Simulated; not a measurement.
**Second-order optical response of BN (Qingsongite)**

How strongly does BN (Qingsongite) double the frequency of light?

Calculated with an electronic-structure code; DFT, PBE, plane-wave PAW, default files, scalar-relativistic, independent-particle optical response without local fields.

This is a report of a sequence of runs, with most program output left out.

## 1. Starting point

It takes space group F-43m (No. 216, cubic). The conventional cell has a = 3.615 Å, b = 3.615 Å, c = 3.615 Å, α = 90.00°, β = 90.00°, γ = 90.00°. Nearest to N lie 4 B at 1.57 Å. Nearest to B lie 4 N at 1.57 Å. Farther neighbours and most contacts between anions are not listed.

## 2. Ground state and bands

First the ground state: is it a metal or has it a gap?

This step: DFT, PBE, plane-wave PAW, default files, scalar-relativistic, ground state.

Contents of input.yaml:

```yaml
crystal:
  lattice:
    - [0.0, 1.8075, 1.8075]
    - [1.8075, 0.0, 1.8075]
    - [1.8075, 1.8075, 0.0]
  atoms:
    - { symbol: "N", position: [0.75, 0.75, 0.75] }
    - { symbol: B, position: [0.0, 0.0, 0.0] }
kpoints:
  mp_grid: { grid: [11, 11, 11] }
  band_path:
    path:
      - [[0.0, 0.0, 0.0], [0.5, 0.0, 0.5], [0.5, 0.25, 0.75], [0.375, 0.375, 0.75], [0.0, 0.0, 0.0], [0.5, 0.5, 0.5], [0.625, 0.25, 0.625], [0.5, 0.25, 0.75], [0.5, 0.5, 0.5], [0.375, 0.375, 0.75]]
      - [[0.625, 0.25, 0.625], [0.5, 0.0, 0.5]]
    npoints: 6
scf:
  occupations: { method: fermi_dirac, width: 0.05 }
  n_extra_bands: 6
hamiltonian:
  xc: pbe
  pseudopotentials: { kind: paw }
output:
  forces: true
  stress: true
  populations: true
  write_bands: true
  write_density: true
  write_potential: true
  elf: true
  volumetric_format: npy
```

Started as:

```sh
$ dft run input.yaml --threads 4 --pin off --max-ram 8192MiB --backend cpu --events-out ev --progress --plain --runs-dir out
```

Wall time 6.5 s (4 threads of AMD EPYC 9R14 (Zen 4), shared host); peak memory 0.4 GiB; 2.6 s of CPU time.

Numbers from this step:

* free energy: -542.2749 eV
* Fermi energy: 13.45 eV
* gap by band count: 4.575 eV
* electrons: 8
* symmetry operations: 24
* pressure: 3.028 GPa
* gap on the k-mesh: 4.575 eV
* volume: 11.81 Å³
* gap on the path: 4.472 eV
* least direct gap on the path: 8.831 eV

There is a gap, 4.47 eV on the path. The cell is left with a pressure of 3.0 GPa, as it stands unrelaxed at this level.

## 3. Spectrum

With the density converged, the vertical transitions are summed over the zone.

This step: DFT, PBE, plane-wave PAW, default files, scalar-relativistic, independent-particle optical response without local fields.

input.yaml, the sections that differ from step 2:

```yaml
kpoints:
  mp_grid: { grid: [11, 11, 11] }
scf:
  occupations: { method: fixed }
output:
  optics:
    e_range: [0, 20]
    de: 0.05
    sigma: 0.1
    nscf_kmesh: { grid: [12, 12, 12] }
    bands: { spectra_wanted_up_to: 20 }
# crystal, hamiltonian: as in step 2
```

The job ended after 1.9 s (4 threads; peak memory 0.61 GiB).

Read-outs, printed or worked out from the files:

```
electronic dielectric constant ε∞, mean over x, y and z (by symmetry where fewer were run) : 4.707
absorption onset, first axis (α over 10⁴ cm⁻¹, or the direct gap if that lies higher)      : 8.831 eV
main peak of Im epsilon, first axis                                                        : 12.01 eV
least direct gap on the mesh                                                               : 8.831 eV
bands summed                                                                               : 13
spectra valid up to                                                                        : 28.02 eV
program's estimate of the k-sum error in Im epsilon                                        : 0.11 %
electrons in the f-sum                                                                     : 6.583
```

The Im ε, any direction by photon energy; read off at these points:

```tsv
photon energy (eV)	Im ε, any direction
8.5	0
9.0	1.78
9.5	4.49
10.0	8.06
10.5	8.53
11.0	10.1
11.5	13.2
12.0	18.2
12.5	12.2
13.0	8.55
13.5	6.67
14.0	5.47
14.5	7.14
15.0	5.74
15.5	4.70
16.0	3.86
16.5	3.24
17.0	2.70
17.5	2.39
18.0	1.93
18.5	1.63
19.0	1.39
19.5	1.19
20.0	1.03
```

The Im ε, any direction has its highest peak at 12 eV. 

## 4. Second-order susceptibility

The static χ(2) follows from first-order wave functions by the 2n+1 theorem, local fields included.

This step: DFT, PBE, plane-wave PAW, default files, scalar-relativistic, static second-order response by perturbation theory.

input.yaml, the sections that differ from step 3:

```yaml
dielectric:
  raman: true
# crystal, kpoints, scf, hamiltonian: as in step 3
# output: removed
```

It took 15 s on 4 threads; peak memory 0.82 GiB; 56 s of CPU time.

Numbers from this step:

- largest chi(2) component at low energy: 5.451 pm/V

Static second-order susceptibility; symmetry ties some of these components together. Chi2, by row:

```tsv
component	χ(2) (pm/V)	d (pm/V)
xyz	-5.45	-2.73
```

## 5. Outcome

| Item | Value |
| --- | --- |
| gap on the path | 4.47 eV |
| least direct gap on the path | 8.83 eV |
| electronic dielectric constant ε∞, mean over x, y and z (by symmetry where fewer were run) (independent particles) | 4.71 |
| absorption onset, first axis (α over 10⁴ cm⁻¹, or the direct gap if that lies higher) | 8.83 eV |
| main peak of Im epsilon, first axis | 12.0 eV |
| largest chi(2) component at low energy (second-order susceptibility) | 5.45 pm/V |

**Reading.** The largest component at low energy is 5.45 pm/V. In the base spectrum excitons and phonon-assisted transitions are missing, and so are local fields; PBE gaps are as a rule too small, which pulls the onset down and ε∞ up. In the base run ε includes the program's bounded estimate of what the bands above those summed add.

[Logs are printed without paths, hosts, clocks, repeated set-up lines and the standing remarks that a program may print on its own settings, such as how far it seeks lower states.]

[Hosts, paths, dates, database ids (printed as entryN), source tags and the programs' standing remarks are cut or masked in the printed files.]
